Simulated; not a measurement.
**SrMn2P2: parallel and opposed starts**

Wanted: the moments of SrMn2P2 and the energy of each order that was tried.

Method: PBE; plane-wave spin-polarised DFT, collinear, PAW, self-consistent single point; PAW set soft_1.

## Step 1: Set-up

The structure is trigonal, space group P-3m1 (No. 164). The conventional cell has a = 3.852 Å, b = 3.852 Å, c = 7.126 Å, α = 90.00°, β = 90.00°, γ = 120.00°. Sr has 6 P at 3.06 Å nearest. Nearest to Mn lie 4 P at 2.27 to 2.32 Å. P has 4 Mn at 2.27 to 2.32 Å and 3 Sr at 3.06 Å nearest. Farther neighbours are not listed.

## Step 2: Start 1: ferro ++

The first start has every moment pointing the same way.

input.yaml

```yaml
crystal:
  lattice:
    - [3.8517263772, 0.0, 0.0]
    - [-1.9258631886, 3.3356928911, 0.0]
    - [0.0, 0.0, 7.125747]
  atoms:
    - { symbol: Sr, position: [0.0, 0.0, 0.0] }
    - { symbol: Mn, position: [0.66666667, 0.33333333, 0.387774], spin: 3.5 }
    - { symbol: Mn, position: [0.33333333, 0.66666667, 0.612226], spin: 3.5 }
    - { symbol: P, position: [0.66666667, 0.33333333, 0.705941] }
    - { symbol: P, position: [0.33333333, 0.66666667, 0.294059] }
magnetization:
  spin_polarized: true
kpoints:
  mp_grid: { grid: [10, 10, 6] }
hamiltonian:
  xc: pbe
  pseudopotentials: { kind: paw, paw: { folder: soft_1 } }
scf:
  occupations: { method: fermi_dirac, width: 0.05 }
  lower_state_search: "off"
checkpoint:
  write: ground.run
  compress: false
  write_wavefunctions: false
  write_every: 100000
```

Run with:

```console
> dft run input.yaml --threads 4 --pin off --max-ram 8192MiB --backend cpu --events-out ev --progress --plain --runs-dir out
```

Numbers of over 12 decimals in the logs are rounded to 6 here.

Output:

```text
Engine: dft, aarch64-unknown-linux-gnu
Pseudopotentials: kind: paw
Pseudopotential: Sr, paw, valence charge 10, recommended cutoff 420 eV (normal), soft_1/Sr.paw
Pseudopotential: Mn, paw, valence charge 15, recommended cutoff 420 eV (normal), soft_1/Mn.paw
Pseudopotential: P, paw, valence charge 5, recommended cutoff 420 eV (normal), soft_1/P.paw
Functional definition: PBE
  parameter kappa = 0.804
  parameter beta = 0.066725
  exchange = pbe_x(kappa = kappa, mu = beta*pi^2/3)
  correlation = pbe_c(beta = beta)
Crystal: 5 atoms, lattice volume = 91.553 Å³
Basis set: ecut = 420 eV, 1811 PW (Γ)
Bands: 35, of which v1, the nominal top of the filled ones, is band 25 counted from 1 (24 counted from 0)
Symmetry: 12 space group operations
Space group: P-3m1 (ITA 164), of the structure as read, at distance tolerance 4.5e-5 Å
Magnetic group: BNS 164.85 (UNI 1315), of the structure as read, at distance tolerance 4.5e-5 Å
k-points: 72 of 600
Non-local potential: Sr, projectors of the file, l = 0: 3, l = 1: 2, l = 2: 2
Non-local potential: Mn, projectors of the file, l = 0: 3, l = 1: 2, l = 2: 3, l = 3: 1
Non-local potential: P, projectors of the file, l = 0: 2, l = 1: 2, l = 2: 1
PAW form: soft (Blöchl's): semilocal exchange-correlation on the pseudo side does not see the compensation charge
PAW one-centre angular grid: Sr, 110 points (default); XC on 64 Gauss nodes
PAW one-centre angular grid: Mn, 590 points (default); XC on 64 Gauss nodes
PAW one-centre angular grid: P, 110 points (default); XC on 64 Gauss nodes
Initial density: superposition of atomic densities (chi_scale 0.1, normalization cell, long waves kept (reshape's long-wave potential 0.15 eV rms))
Starting moments: Σ|m| = 7 μB on 2 of 5 sites
Initial wavefunctions: pseudopotential atomic-orbital guess
Functional: x = pbe(κ = 0.804, μ = 0.219515), c = pbe(β = 0.066725)
SCF iter   1: F=—  HF=-12856.635646 eV  |F-HF|=—  |Δ(HF+E_count)|=         —  Δρ=3.78e-2 (↑3.78e-2 ↓3.01e-2)  dr2=3.23e0  dr2_m=7.31e-1  M=5.379 μB ∫|m|=5.992 μB  β_m=0.30  ethr=3.10e-3  ⟨swp⟩=10.0  Hψ=28871  notcnv=0  defer=3
preconditioner: auto → Kerker (q_TF=auto, 2.467 Å⁻¹)  [metal: Δε(μ)=0.011 eV  Ē_g=9.461 eV  σ=0.050 eV  W_gap=0.06  n_scr=22 (ndim 8)  ℏωp=22.0 eV  f_vac=0.000  D(μ)=5.12/eV (n_scr^D=36)]
spin=Collinear: Kerker preconditioning applied to the charge; magnetization (m = ρ↑ − ρ↓) channel mixes plain (no charge-response kernel on spin).
SCF iter   2: F=—  HF=-12856.459954 eV  |F-HF|=—  |Δ(HF+E_count)|=   1.76e-1  Δρ=3.67e-2 (↑2.79e-2 ↓3.67e-2)  dr2=1.62e0  dr2_m=7.26e-1  M=5.282 μB ∫|m|=5.959 μB  β_m=0.30  ethr=3.10e-3  ⟨swp⟩=2.2  Hψ=7214  notcnv=0  defer=318
Mixer restart at iter 2: flushing history
spin-set hold released at iteration 2 (the charge has settled, or the pull on large starting moments outlasts its swing): the magnetisation degrees of freedom join the quasi-Newton model from the next iteration; the mixer history was flushed
SCF iter   3: F=—  HF=-12856.451921 eV  |F-HF|=—  |Δ(HF+E_count)|=   8.03e-3  Δρ=3.07e-2 (↑2.53e-2 ↓3.07e-2)  dr2=1.03e0  dr2_m=5.66e-1  M=5.081 μB ∫|m|=5.778 μB  β_m=0.41  ethr=3.10e-3  ⟨swp⟩=2.0  Hψ=5536  notcnv=0  defer=318
SCF iter   4: F=—  HF=-12856.496059 eV  |F-HF|=—  |Δ(HF+E_count)|=   4.41e-2  Δρ=1.74e-2 (↑4.84e-3 ↓1.74e-2)  dr2=2.64e-1  dr2_m=8.30e-2  M=4.546 μB ∫|m|=5.244 μB  β_m=0.53  ethr=2.07e-3  ⟨swp⟩=3.0  Hψ=6502  notcnv=0  defer=332
SCF iter   5: F=—  HF=-12856.490408 eV  |F-HF|=—  |Δ(HF+E_count)|=   5.65e-3  Δρ=1.01e-2 (↑1.01e-2 ↓4.31e-3)  dr2=1.26e-1  dr2_m=1.16e-2  M=4.236 μB ∫|m|=4.874 μB  β_m=0.59  ethr=5.28e-4  ⟨swp⟩=3.8  Hψ=10374  notcnv=0  defer=345
SCF iter   6: F=—  HF=-12856.488274 eV  |F-HF|=—  |Δ(HF+E_count)|=   2.13e-3  Δρ=4.51e-3 (↑4.51e-3 ↓1.25e-3)  dr2=1.88e-2  dr2_m=4.05e-3  M=4.232 μB ∫|m|=4.840 μB  β_m=0.80  ethr=2.53e-4  ⟨swp⟩=2.4  Hψ=7017  notcnv=0  defer=361
SCF iter   7: F=—  HF=-12856.490253 eV  |F-HF|=—  |Δ(HF+E_count)|=   1.98e-3  Δρ=9.35e-4 (↑9.35e-4 ↓3.73e-4)  dr2=1.13e-3  dr2_m=1.50e-4  M=4.179 μB ∫|m|=4.755 μB  β_m=0.85  ethr=3.76e-5  ⟨swp⟩=2.0  Hψ=6206  notcnv=0  defer=361
SCF iter   8: F=—  HF=-12856.490443 eV  |F-HF|=—  |Δ(HF+E_count)|=   1.89e-4  Δρ=3.25e-4 (↑2.71e-4 ↓3.25e-4)  dr2=3.19e-4  dr2_m=3.80e-6  M=4.167 μB ∫|m|=4.740 μB  β_m=0.92  ethr=2.25e-6  ⟨swp⟩=2.6  Hψ=7737  notcnv=0  defer=361
SCF iter   9: F=—  HF=-12856.490462 eV  |F-HF|=—  |Δ(HF+E_count)|=   1.90e-5  Δρ=9.13e-5 (↑5.24e-5 ↓9.13e-5)  dr2=1.81e-5  dr2_m=9.64e-7  M=4.164 μB ∫|m|=4.736 μB  β_m=0.89  ethr=6.38e-7  ⟨swp⟩=1.7  Hψ=5177  notcnv=0  defer=361
SCF iter  10: F=—  HF=-12856.490462 eV  |F-HF|=—  |Δ(HF+E_count)|=   1.04e-7  Δρ=5.25e-5 (↑5.25e-5 ↓2.28e-5)  dr2=4.84e-6  dr2_m=3.51e-7  M=4.161 μB ∫|m|=4.733 μB  β_m=0.95  ethr=3.62e-8  ⟨swp⟩=2.1  Hψ=6691  notcnv=0  defer=361
SCF iter  11: F=—  HF=-12856.490462 eV  |F-HF|=—  |Δ(HF+E_count)|=   8.10e-8  Δρ=6.35e-6 (↑6.35e-6 ↓6.05e-6)  dr2=1.35e-7  dr2_m=5.79e-9  M=4.160 μB ∫|m|=4.732 μB  β_m=0.97  ethr=9.69e-9  ⟨swp⟩=2.0  Hψ=5530  notcnv=0  defer=361
SCF iter  12: F=—  HF=-12856.490462 eV  |F-HF|=—  |Δ(HF+E_count)|=   4.85e-8  Δρ=5.66e-6 (↑5.66e-6 ↓4.54e-6)  dr2=1.27e-7  dr2_m=6.65e-10  M=4.160 μB ∫|m|=4.732 μB  β_m=0.93  ethr=2.00e-10  ⟨swp⟩=3.0  Hψ=10674  notcnv=0
iter 13 met the thresholds in force, and the SCF goes on: an eigenvalue changes by 0.73 meV, over its tolerance of 0.50 meV (output.eigenvalues, Limitations)
SCF iter  13: F=-12856.490462 eV  HF=-12856.490462 eV  |F-HF|=2.62e-8  |Δ(HF+E_count)|=   2.73e-9  Δρ=2.76e-6 (↑2.76e-6 ↓2.04e-6)  dr2=2.89e-8  dr2_m=1.46e-10  M=4.160 μB ∫|m|=4.732 μB  β_m=0.81  ethr=2.00e-10  ⟨swp⟩=1.0  Hψ=10335  notcnv=0
SCF iter  14: F=-12856.490462 eV  HF=-12856.490462 eV  |F-HF|=1.92e-9  |Δ(HF+E_count)|=   1.96e-9  Δρ=7.21e-7 (↑7.21e-7 ↓4.60e-7)  dr2=2.07e-9  dr2_m=1.64e-11  M=4.160 μB ∫|m|=4.732 μB  ethr=5.78e-11  ⟨swp⟩=1.0  Hψ=10318  notcnv=0
SCF 1 converged in 14 iterations: F = -12856.490462 eV  dr2 = 2.07e-9
  greatest PAW one-centre occupation: 1.000 electrons in one spin orbital (limit 2), on the Mn atom at site 2 (counted from 0), in its partial waves of l = 0
SCF converged after 14 iterations
an eigenvalue changed by more than its tolerance at an iteration that met the thresholds in force, so the SCF went on 1 time: the last check found none over its tolerance
Magnetization: 4.1604 μB (27.0802 up, 22.9198 down)
Absolute magnetization: 4.7329 μB (∫|ρ↑−ρ↓|, with the PAW one-centre terms)
Spin contamination: 0.1543 ħ² per cell (⟨S²⟩ above its minimum at these occupations)
Per-site moments (μB) at R_I (Å): [(-0.000504803, 1.260383), (1.992219, 0.935211), (1.992219, 0.935211), (-0.086421, 0.935211), (-0.086421, 0.935211)]
Free energy (F): -12856.490462 eV
Harris-Foulkes:  -12856.490462 eV  (|F-HF|=1.92e-9)
Internal energy: -12856.462950 eV  (E = F + TS)
E sigma→0 (E₀):  -12856.476706 eV
Entropy (-TS):   -0.027512 eV (-5.502 meV/atom)
Fermi energy:    10.918065 eV
--- Per-component energies (eV) ---
  E_band       = -612.764078
  E_kinetic    = 1014.841965
  E_local      = -6884.030453  (includes V_loc(G=0)·N_el)
  E_nonlocal   = 1213.870807
  E_hartree    = 2681.316552
  E_xc         = -542.621140
  E_vxc        = -561.107381  (∫ρ·V_xc dr)
  E_paw        = -6461.947203  (= ΣΔE_a)
  E_vpaw       = -758.976480  (= ΣTr[D̂ρ^β])
  E_aug_tail   = 0.000190  (compensation charges beyond the density's cutoff)
  E_ewald      = -3877.893667
  E_smearing   = -0.027512  (= −TS)
  E_closure    = 0.000000  (closes the sum)
  Σ components = -12856.490462   (vs F -12856.490462, Δ=0.00e0)
```

The job ended after 10 s (4 threads of Arm Neoverse V1, shared host; peak memory 0.59 GiB; 40 s of CPU time).

Reading the cycles: dr2 is the Hartree energy of the density residual (eV), the measure of convergence; HF is the Harris–Foulkes estimate of the energy, which meets the free energy F at convergence.

Site moment by atom:

| atom | site moment (μB) |
| --- | --- |
| Sr1 | 0.00 |
| Mn2 | 1.99 |
| Mn3 | 1.99 |
| P4 | -0.09 |
| P5 | -0.09 |

The run ends ferromagnetic, with moments up to 1.99 μB.

## Step 3: Order 2, typed as antiferro q=(0,1/2,0) +−−+

Wavevectors q are in fractions of the reciprocal vectors of the first cell as typed.

Now an order with opposed moments, at the same cutoff and smearing.

The cell is doubled to 10 atoms to hold this order.

input.yaml, the sections that differ from step 2:

```yaml
crystal:
  lattice:
    - [3.8517263772, 0.0, 0.0]
    - [-3.8517263772, 6.6713857822, 0.0]
    - [0.0, 0.0, 7.125747]
  atoms:
    - { symbol: Sr, position: [0.0, 0.0, 0.0] }
    - { symbol: Sr, position: [0.0, 0.5, 0.0] }
    - { symbol: Mn, position: [0.66666667, 0.166666665, 0.387774], spin: 3.5 }
    - { symbol: Mn, position: [0.66666667, 0.666666665, 0.387774], spin: -3.5 }
    - { symbol: Mn, position: [0.33333333, 0.333333335, 0.612226], spin: -3.5 }
    - { symbol: Mn, position: [0.33333333, 0.833333335, 0.612226], spin: 3.5 }
    - { symbol: P, position: [0.66666667, 0.166666665, 0.705941] }
    - { symbol: P, position: [0.66666667, 0.666666665, 0.705941] }
    - { symbol: P, position: [0.33333333, 0.333333335, 0.294059] }
    - { symbol: P, position: [0.33333333, 0.833333335, 0.294059] }
kpoints:
  mp_grid: { grid: [10, 5, 6] }
# magnetization, hamiltonian, scf, checkpoint: as in step 2
```

Output:

```text
[...]
Crystal: 10 atoms, lattice volume = 183.106 Å³
Basis set: ecut = 420 eV, 3581 PW (Γ)
Bands: 69, of which v1, the nominal top of the filled ones, is band 50 counted from 1 (49 counted from 0)
Symmetry: 4 space group operations
[...]
k-points: 96 of 300
[...]
Starting moments: Σ|m| = 14 μB on 4 of 10 sites
Starting magnetic order: antiferromagnet; a translation exchanges its spin sublattices: spin-degenerate at every k-point
[...]
SCF iter   1: F=—  HF=-25713.785346 eV  |F-HF|=—  |Δ(HF+E_count)|=         —  Δρ=2.46e-2 (↑2.46e-2 ↓2.46e-2)  dr2=7.74e0  dr2_m=4.60e-1  M=0.000 μB ∫|m|=12.842 μB  β_m=0.30  ethr=3.10e-3  ⟨swp⟩=9.6  Hψ=36466  notcnv=0  defer=279
[...]
SCF iter  14: F=-25712.906687 eV  HF=-25712.906687 eV  |F-HF|=2.91e-9  |Δ(HF+E_count)|=   4.83e-8  Δρ=1.06e-6 (↑1.06e-6 ↓1.06e-6)  dr2=8.36e-9  dr2_m=3.45e-10  M=0.000 μB ∫|m|=10.481 μB  ethr=1.00e-10  ⟨swp⟩=2.0  Hψ=16234  notcnv=0
SCF 1 converged in 14 iterations: F = -25712.906687 eV  dr2 = 8.36e-9
[...]
SCF converged after 14 iterations
Magnetization: 0.0000 μB (50.0000 up, 50.0000 down)
Absolute magnetization: 10.4824 μB (∫|ρ↑−ρ↓|, with the PAW one-centre terms)
[...]
Per-site moments (μB) at R_I (Å): [(-0.00957555, 1.260383), (0.00957555, 1.260383), (2.200346, 0.935211), (-2.200346, 0.935211), (-2.200346, 0.935211), (2.200346, 0.935211), (-0.00910185, 0.935211), (0.00910185, 0.935211), (0.00910185, 0.935211), (-0.00910185, 0.935211)]
Free energy (F): -25712.906687 eV
[...]
Internal energy: -25712.826886 eV  (E = F + TS)
E sigma→0 (E₀):  -25712.866786 eV
Entropy (-TS):   -0.079801 eV (-7.980 meV/atom)
Fermi energy:    10.952611 eV
[...]
```

Wall time 32 s (4 threads); peak memory 1.5 GiB.

Site moment by atom:

| atom | site moment (μB) |
| --- | --- |
| Sr1 | -0.01 |
| Sr2 | 0.01 |
| Mn3 | 2.20 |
| Mn4 | -2.20 |
| Mn5 | -2.20 |
| Mn6 | 2.20 |
| P7 | -0.01 |
| P8 | 0.01 |
| P9 | 0.01 |
| P10 | -0.01 |

The run ends antiferromagnetic, with moments up to 2.20 μB, 7.42 meV an atom above the first run in free energy.

## Step 4: Run 3 (antiferro q=(0,0,1/2) +−+−)

The density is converged from the given moments; the state reached depends on that start.

The cell is doubled to 10 atoms to hold this order.

This run holds the same structure in another cell (b 7.703 → 3.852 Å, c 7.126 → 14.251 Å).

input.yaml, the sections that differ from step 3:

```yaml
crystal:
  lattice:
    - [3.8517263772, 0.0, 0.0]
    - [-1.9258631886, 3.3356928911, 0.0]
    - [0.0, 0.0, 14.251494]
  atoms:
    - { symbol: Sr, position: [0.0, 0.0, 0.0] }
    - { symbol: Sr, position: [0.0, 0.0, 0.5] }
    - { symbol: Mn, position: [0.66666667, 0.33333333, 0.193887], spin: 3.5 }
    - { symbol: Mn, position: [0.66666667, 0.33333333, 0.693887], spin: -3.5 }
    - { symbol: Mn, position: [0.33333333, 0.66666667, 0.306113], spin: 3.5 }
    - { symbol: Mn, position: [0.33333333, 0.66666667, 0.806113], spin: -3.5 }
    - { symbol: P, position: [0.66666667, 0.33333333, 0.3529705] }
    - { symbol: P, position: [0.66666667, 0.33333333, 0.8529705] }
    - { symbol: P, position: [0.33333333, 0.66666667, 0.1470295] }
    - { symbol: P, position: [0.33333333, 0.66666667, 0.6470295] }
kpoints:
  mp_grid: { grid: [10, 10, 3] }
# magnetization, hamiltonian, scf, checkpoint: as in step 3
```

Output:

```text
[...]
Crystal: 10 atoms, lattice volume = 183.106 Å³
Basis set: ecut = 420 eV, 3587 PW (Γ)
Bands: 69, of which v1, the nominal top of the filled ones, is band 50 counted from 1 (49 counted from 0)
Symmetry: 12 space group operations
[...]
k-points: 36 of 300
[...]
Starting moments: Σ|m| = 14 μB on 4 of 10 sites
[...]
Free energy (F): -25713.013599 eV
[...]
Internal energy: -25712.957377 eV  (E = F + TS)
E sigma→0 (E₀):  -25712.985488 eV
Entropy (-TS):   -0.056222 eV (-5.622 meV/atom)
Fermi energy:    10.897061 eV
[...]
[key lines of the parts left out:]
SCF converged after 12 iterations
Magnetization: 0.0000 μB (50.0000 up, 50.0000 down)
```

The job ended after 11 s (4 threads; peak memory 0.94 GiB).

Site moment by atom:

| atom | site moment (μB) |
| --- | --- |
| Sr1 | 0.00 |
| Sr2 | 0.00 |
| Mn3 | 2.02 |
| Mn4 | -2.02 |
| Mn5 | 2.02 |
| Mn6 | -2.02 |
| P7 | -0.09 |
| P8 | 0.09 |
| P9 | -0.09 |
| P10 | 0.09 |

The run ends antiferromagnetic, with moments up to 2.02 μB, 3.27 meV an atom below the first run in free energy.

## Step 5: Order 4, typed as antiferro +−

The density is converged from the given moments; the state reached depends on that start.

input.yaml, the sections that differ from step 4:

```yaml
crystal:
  lattice:
    - [3.8517263772, 0.0, 0.0]
    - [-1.9258631886, 3.3356928911, 0.0]
    - [0.0, 0.0, 7.125747]
  atoms:
    - { symbol: Sr, position: [0.0, 0.0, 0.0] }
    - { symbol: Mn, position: [0.66666667, 0.33333333, 0.387774], spin: 3.5 }
    - { symbol: Mn, position: [0.33333333, 0.66666667, 0.612226], spin: -3.5 }
    - { symbol: P, position: [0.66666667, 0.33333333, 0.705941] }
    - { symbol: P, position: [0.33333333, 0.66666667, 0.294059] }
kpoints:
  mp_grid: { grid: [10, 10, 6] }
# magnetization, hamiltonian, scf, checkpoint: as in step 4
```

Output:

```text
[...]
Crystal: 5 atoms, lattice volume = 91.553 Å³
Basis set: ecut = 420 eV, 1811 PW (Γ)
Bands: 35, of which v1, the nominal top of the filled ones, is band 25 counted from 1 (24 counted from 0)
Symmetry: 6 space group operations
[...]
k-points: 72 of 600 (time reversal used)
[...]
Starting moments: Σ|m| = 7 μB on 2 of 5 sites
[...]
Absolute magnetization: 6.0727 μB (∫|ρ↑−ρ↓|, with the PAW one-centre terms)
[...]
Per-site moments (μB) at R_I (Å): [(-4.562368767013865e-7, 1.260383), (2.550116, 0.935211), (-2.550142, 0.935211), (0.025374, 0.935211), (-0.025372, 0.935211)]
Free energy (F): -12856.601469 eV
[...]
Internal energy: -12856.566789 eV  (E = F + TS)
E sigma→0 (E₀):  -12856.584129 eV
Entropy (-TS):   -0.034680 eV (-6.936 meV/atom)
Fermi energy:    11.061277 eV
[...]
[key lines of the parts left out:]
SCF converged after 14 iterations
Magnetization: -0.0000 μB (25.0000 up, 25.0000 down)
```

It took 16 s on 4 threads; peak memory 0.59 GiB.

The run ends antiferromagnetic, with moments up to 2.55 μB, 22.2 meV an atom below the first run in free energy.

(Part 1 of 2 ends here.)

[Logs and program files are shortened in this print: banners, set-up blocks, solver, clock and traceback lines can be left out without a mark of their own.]

[Logs are printed without paths, hosts, clocks, repeated set-up lines and the standing remarks that a program may print on its own settings, such as how far it seeks lower states.]

[Hosts, paths, dates, database ids (printed as entryN), source tags and the programs' standing remarks are cut or masked in the printed files.]

[Where a cell is said to come from a database of computed structures, the database is the Materials Project.]
